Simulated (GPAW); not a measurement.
## Angle-resolved view of bilayer T-SnSe2

How far below the vacuum do the levels of bilayer T-SnSe2 lie, and where along the normal do they sit? Spin–orbit coupling is left out of the bands unless a step names it.

Program: GPAW 26.7.0. Level of theory: DFT, PBEsol, PAW datasets of GPAW, plane waves, scalar-relativistic. Results are calculated unless marked as measured.

## Step 1: Starting point

The structure is trigonal, space group P-3m1 (No. 164). Conventional cell: a = 3.811 Å, b = 3.811 Å, c = 6.136 Å, α = 90.00°, β = 90.00°, γ = 120.00°. Nearest to Sn lie 6 Se at 2.68 Å. Nearest to Se lie 3 Sn at 2.68 Å. Farther neighbours and most contacts between anions are not listed.

As a file:

```cif
data_structure
_symmetry_space_group_name_H-M 'P 1'
_symmetry_Int_Tables_number 1
_cell_length_a 3.8110
_cell_length_b 3.8110
_cell_length_c 6.1360
_cell_angle_alpha 90.000
_cell_angle_beta 90.000
_cell_angle_gamma 120.000
_cell_volume 77.18
loop_
_atom_site_label
_atom_site_type_symbol
_atom_site_fract_x
_atom_site_fract_y
_atom_site_fract_z
_atom_site_occupancy
Sn1 Sn 0.00000 0.00000 0.00000 1
Se2 Se 0.66667 0.33333 0.75100 1
Se3 Se 0.33333 0.66667 0.24900 1
```

## Step 2: The crystal that the slab is cut from

The crystal itself, as given and without relaxation, is the reference for what the surface changes.

run.py reads:

```python
import json
import numpy as np
from ase import Atoms
from ase.parallel import paropen
from gpaw import GPAW, PW, FermiDirac, Mixer, MixerDif, setup_paths

setup_paths.insert(0, '.')
atoms = Atoms(['Sn', 'Se', 'Se'],
              cell=[[3.811, 0.0, 0.0], [-1.9055, 3.300423, 0.0], [0.0, 0.0, 6.136]],
              scaled_positions=[[0.0, 0.0, 0.0], [0.666667, 0.333333, 0.751], [0.333333, 0.666667, 0.249]],
              pbc=(True, True, True))
params = dict(mode=PW(420),
              xc='PBEsol',
              kpts={'size': (12, 12, 6), 'gamma': True},
              occupations=FermiDirac(0.02),
              nbands=-12,
              maxiter=200,
              txt='gs.txt')
atoms.calc = calc = GPAW(**params)
atoms.get_potential_energy()
ef = calc.get_fermi_level()
nk, ns = len(calc.get_ibz_k_points()), calc.get_number_of_spins()
out = dict(free=atoms.get_potential_energy(force_consistent=True), ef=ef, nel=calc.get_number_of_electrons(), cell=atoms.cell[:], frac=atoms.get_scaled_positions(wrap=False),
           eig=[[calc.get_eigenvalues(k, s) for k in range(nk)] for s in range(ns)], forces=atoms.get_forces(apply_constraint=False))
out['site_potential'] = calc.get_atomic_electrostatic_potentials()
dense = calc.fixed_density(kpts={'size': (12, 12, 6), 'gamma': True}, txt='dos.txt')
out['eig_dense'] = [[dense.get_eigenvalues(k, s) for k in range(len(dense.get_ibz_k_points()))] for s in range(ns)]
dos = dense.dos(shift_fermi_level=False)
e = ef + np.arange(-30, 12, 0.05)
out['e'], out['dos'] = e - ef, dos.raw_dos(e, width=0.1)
with paropen('out.json', 'w') as f:
    json.dump(out, f, default=lambda a: a.tolist())
```

Started as:

```sh
$ gpaw-setup -f PBEsol Sn > setup.log
$ gpaw-setup -f PBEsol Se > setup.log
$ OMP_NUM_THREADS=1 mpirun -n 4 gpaw python run.py > run.log
```

Numbers of over 12 decimals in the logs are rounded to 6 here.

The log of the run:

```text
__  _  _
 | _ |_)|_||  |
 |__||  | ||/\| - 26.7.0

units:  Angstrom and eV
cores:  4
OpenMP: True

Versions:

Paths:

Git-hashes:

OMP_NUM_THREADS: 1

Environment variables:
  GPAW_CPUPY:          False
  GPAW_DEBUG:          False
  GPAW_MPI_BACKEND:    cgpaw
  GPAW_MPI_OPTIONS:    None
  GPAW_NO_C_EXTENSION: False
  GPAW_NO_GPU_MPI:     False
  GPAW_TRACE:          False
  GPAW_USE_GPUS:       False

Input parameters:
  mode=PW(ecut=420.0),
  kpts=MonkhorstPack(size=(12, 12, 6), gamma=True),
  maxiter=200,
  nbands=-12,
  occupations=Occupations(name='fermi-dirac', width=0.02, fixmagmom=False),
  xc=XC(name='PBEsol')

Diagonalizing LCAO Hamiltonian
Converting LCAO to pw mode

             Se

         Se

       Sn

Atoms  # Å, Bohr magnetons
|   | symbol |         x |        y |        z |    initial magnetic moments |
|---|--------|-----------|----------|----------|-----------------------------|
| 0 |     Sn |  0.000000 | 0.000000 | 0.000000 | ( 0.0000,  0.0000,  0.0000) |
| 1 |     Se |  1.905502 | 1.100140 | 4.608136 | ( 0.0000,  0.0000,  0.0000) |
| 2 |     Se | -0.000002 | 2.200283 | 1.527864 | ( 0.0000,  0.0000,  0.0000) |

Unit cell  # Å
| periodic |         x |        y |        z |  lengths |     angles |
|----------|-----------|----------|----------|----------|------------|
|      yes |  3.811000 | 0.000000 | 0.000000 | 3.811000 |  90.000000 |
|      yes | -1.905500 | 3.300423 | 0.000000 | 3.811000 |  90.000000 |
|      yes |  0.000000 | 0.000000 | 6.136000 | 6.136000 | 119.999999 |

Number of symmetries: 2
Symmetry operations  # r_c * U_cc + t_c -> r_c
|   | kind |            matrix            |
|---|------|------------------------------|
| 0 |  E   |  1, 0, 0,  0, 1, 0,  0, 0, 1 |
| 1 |  i   | -1, 0, 0,  0,-1, 0,  0, 0,-1 |

BZ-sampling:
  Number of BZ points: 864
  Number of IBZ points: 436

  Monkhorst-Pack size: [12, 12, 6]
  Monkhorst-Pack shift: [0.041667, 0.041667, 0.083333]

K-points  # in reciprocal-cell coordinates
|     |                                coordinates |     weight |
|-----|--------------------------------------------|------------|
|   0 | ( -0.00000000,  -0.00000000,   0.00000000) | 0.00115741 |
|   1 | ( -0.00000000,  -0.00000000,   0.16666667) | 0.00231481 |
|   2 | ( -0.00000000,  -0.00000000,   0.33333333) | 0.00231481 |
|   3 | ( -0.00000000,  -0.00000000,   0.50000000) | 0.00115741 |
|   4 | ( -0.00000000,   0.08333333,  -0.33333333) | 0.00231481 |
|   5 | ( -0.00000000,   0.08333333,  -0.16666667) | 0.00231481 |
|   6 | ( -0.00000000,   0.08333333,   0.00000000) | 0.00231481 |
|   7 | ( -0.00000000,   0.08333333,   0.16666667) | 0.00231481 |
|   8 | ( -0.00000000,   0.08333333,   0.33333333) | 0.00231481 |
|   9 | ( -0.00000000,   0.08333333,   0.50000000) | 0.00231481 |
| ... |                                            |            |
| 435 | (  0.50000000,   0.50000000,   0.50000000) | 0.00115741 |

Plane wave coefficients: 1526
Cutoff: 420.0 eV

Spin-components: 1 (collinear spins)
Bands:           25
Projectors:      16
Spin-degeneracy: 2
Datatype:        complex128

  Storage: CPU
  Wave functions: 258_984_000 bytes (64_746_000 per core)
  Projectors: 238_265_280 bytes (59_566_320 per core)

Parallelization:
  kpt:    4
  domain: 1
  band:   1

Density:
  Valence electrons: 26.0
  Components: 1
  Grid points: [20 20 30]
  Charge: 0.0  # |e|

Potential:
  Grid points: [20 20 30]

species:
  Sn:
    name:    Tin
    Z:       50.0
    valence: 14
    core:    36
    charge:  0.0  # [|e|]
    compensation charges:
      type: gauss
      rc: 0.38  # [Å]
      lmax: 2
    cutoffs:
      filter: 2.23  # [Å]
      core: 2.35  # [Å]
    projectors
    | kind |    occ | energy [eV] | rcut [Å] |
    |------|--------|-------------|----------|
    |   5s |  2.000 |     -10.584 |    1.201 |
    |   5p |  2.000 |      -3.711 |    1.270 |
    |   4d | 10.000 |     -25.798 |    1.185 |
    |    s |        |      16.628 |    1.201 |
    |    p |        |      23.501 |    1.270 |
    |    d |        |       1.413 |    1.185 |

    Using partial waves for Sn as LCAO basis

  Se:
    name:    Selenium
    Z:       34.0
    valence: 6
    core:    28
    charge:  0.0  # [|e|]
    compensation charges:
      type: gauss
      rc: 0.27  # [Å]
      lmax: 2
    cutoffs:
      filter: 1.77  # [Å]
      core: 2.67  # [Å]
    projectors
    | kind |    occ | energy [eV] | rcut [Å] |
    |------|--------|-------------|----------|
    |   4s |  2.000 |     -17.281 |    0.847 |
    |   4p |  4.000 |      -6.511 |    1.005 |
    |    s |        |       9.930 |    0.847 |
    |    p |        |      20.700 |    1.005 |
    |    d |        |       0.000 |    0.847 |

    Using partial waves for Se as LCAO basis

Reference energy: -300052.566556  # eV

eigensolver:
  PPCG
  Converge bands: occupied
  niter=2

density mixing:
  MSR1-Mixer
  Pratt-step length: 0.05
  Maximum mixing coefficient: 0.75
  Old densities: 10
  SVD Regularization: 0.005
  Good broyden scale: 1.0
  Trust region scale: 1.0
  Backstep threshold: 4.0
  History deletion threshold: 6.0
  Fourier metric: weight=20.0, sigma=0.015

occupation numbers:
  Fermi-Dirac:
    width: 0.0200  # eV

poisson solver:
  ecut: 3360.0  # eV

xc functional:
  name: PBEsol with 2 nearest neighbor stencil

Initialization done in: 2.633 s

convergence criteria:
- Maximum [total energy] change in last 3 cyles: 0.0005 eV / valence electron
- Maximum integral of absolute [dens]ity change: 0.0001 electrons / valence electron
- Maximum integral of absolute [eigenst]ate change: 4e-08 eV^2 / valence electron
maximum number of iterations: 200

SCF iterations
|iter     |     time |      energy | eigst |  dens |
|---------|----------|-------------|-------|-------|
|iter:   1|       0s |  -13.297257 | -0.05 |       |
|iter:   2|       4s |  -13.248214 | -2.30 | -1.25 |
|iter:   3|       9s |  -13.066734 | -2.15 | -1.28 |
|iter:   4|      13s |  -13.058450 | -2.93 | -1.80 |
|iter:   5|      17s |  -13.058087c| -4.41 | -2.41 |
|iter:   6|      21s |  -13.057999c| -4.82 | -2.69 |
|iter:   7|      25s |  -13.058011c| -6.05 | -3.42 |
|iter:   8|      29s |  -13.058012c| -7.08 | -4.04c|
|iter:   9|      32s |  -13.058012c| -7.58c| -4.78c|

Converged in 9 steps
SCF loop duration: 35.788 s (3.976 s/step)
Energy contributions relative to reference atoms: (reference = -300052.566556)

Energy contributions:
  Kinetic:          27.051811
  Coulomb:         -24.428703
  Zero:             -0.134326
  External:          0.000000
  Xc:              -15.546795
  Entropy:          -0.000000
  Spinorbit:         0.000000
  ----------------------------
  Free energy:     -13.058012
  Extrapolated:    -13.058012

dipole moment: (-6.368246, -11.030127, -20.506723)  # |e|*Ang

Fermi level: 5.386
Eigenvalues  # (at kpt = [-0.000, -0.000, 0.000])
| band index |      eig [eV] | occ [0-2] |
|------------|---------------|-----------|
|          0 |       -16.148 |     2.000 |
|        ... |               |           |
|          5 |        -9.000 |     2.000 |
|          6 |        -7.209 |     2.000 |
|          7 |        -1.076 |     2.000 |
|          8 |         4.310 |     2.000 |
|          9 |         4.310 |     2.000 |
|         10 |         4.627 |     2.000 |
|         11 |         4.627 |     2.000 |
|         12 |         5.019 |     2.000 |
|         13 |         6.026 |     0.000 |
|         14 |         7.855 |     0.000 |
|         15 |         9.602 |     0.000 |
|         16 |         9.602 |     0.000 |
|         17 |        13.066 |     0.000 |
|         18 |        13.924 |     0.000 |
|         19 |        13.924 |     0.000 |
|         20 |        14.511 |     0.000 |
|        ... |               |           |
|         24 |        16.439 |     0.000 |

Gap: 0.653 eV
Transition (v -> c):
  (s=0, k=58, n=12, [0.08, -0.17, 0.00]) -> (s=0, k=356, n=13, [0.42, -0.00, -0.33])
Direct/indirect transitions are different
Direct gap: 1.007 eV
Transition at: (s=0, k=0, n=12, [-0.00, -0.00, 0.00])

Forces  # eV/Ang
|        x |        y |        z |
|----------|----------|----------|
|  0.00000 |  0.00000 |  0.00000 |  # Sn   0
| -0.00001 |  0.00001 | -0.57995 |  # Se   1
|  0.00001 | -0.00001 |  0.57995 |  # Se   2

Force computation time: 0.280  # s
```

The job ended after 67 s (4 MPI ranks of Intel Xeon Platinum 8488C (Sapphire Rapids), shared host).

Numbers from this step:

```
free energy       : -13.06 eV
Fermi energy      : 5.386 eV
gap on the k-mesh : 0.6532 eV
```

The DOS has structure finer than the step of the table below, so its rows give means over 1 eV, whole bins alone (the curve runs from -22.5 to 7.98 eV). Peaks (eV: height): -21.2: 40.4, -11.8: 6.13.

DOS against E, zero at the valence-band maximum; means over each step:

| E (eV) | DOS (states/eV/cell) |
| --- | --- |
| -22 | 0.00699 |
| -21 | 9.99 |
| -20 | 0 |
| -19 | 0 |
| -18 | 0 |
| -17 | 0 |
| -16 | 0 |
| -15 | 0 |
| -14 | 0.356 |
| -13 | 0.981 |
| -12 | 2.66 |
| -11 | 5.6e-4 |
| -10 | 0 |
| -9 | 0 |
| -8 | 0.0983 |
| -7 | 1.18 |
| -6 | 0.674 |
| -5 | 0.519 |
| -4 | 1.53 |
| -3 | 2.07 |
| -2 | 1.75 |
| -1 | 2.85 |
| 0 | 1.33 |
| 1 | 0.590 |
| 2 | 1.40 |
| 3 | 0.117 |
| 4 | 1.30 |
| 5 | 2.50 |
| 6 | 2.60 |
| 7 | 1.56 |

(Continued in part 2 of 4.)

[Logs are printed without paths, hosts, clocks, repeated set-up lines and the standing remarks that a program may print on its own settings, such as how far it seeks lower states.]

[Hosts, paths, dates, database ids (printed as entryN), source tags and the programs' standing remarks are cut or masked in the printed files.]

[Maps of the electrostatic potential energy from the unnamed code leave out the sawtooth potential of an applied field or a dipole correction, so their vacuum need not be flat; work functions include it.]
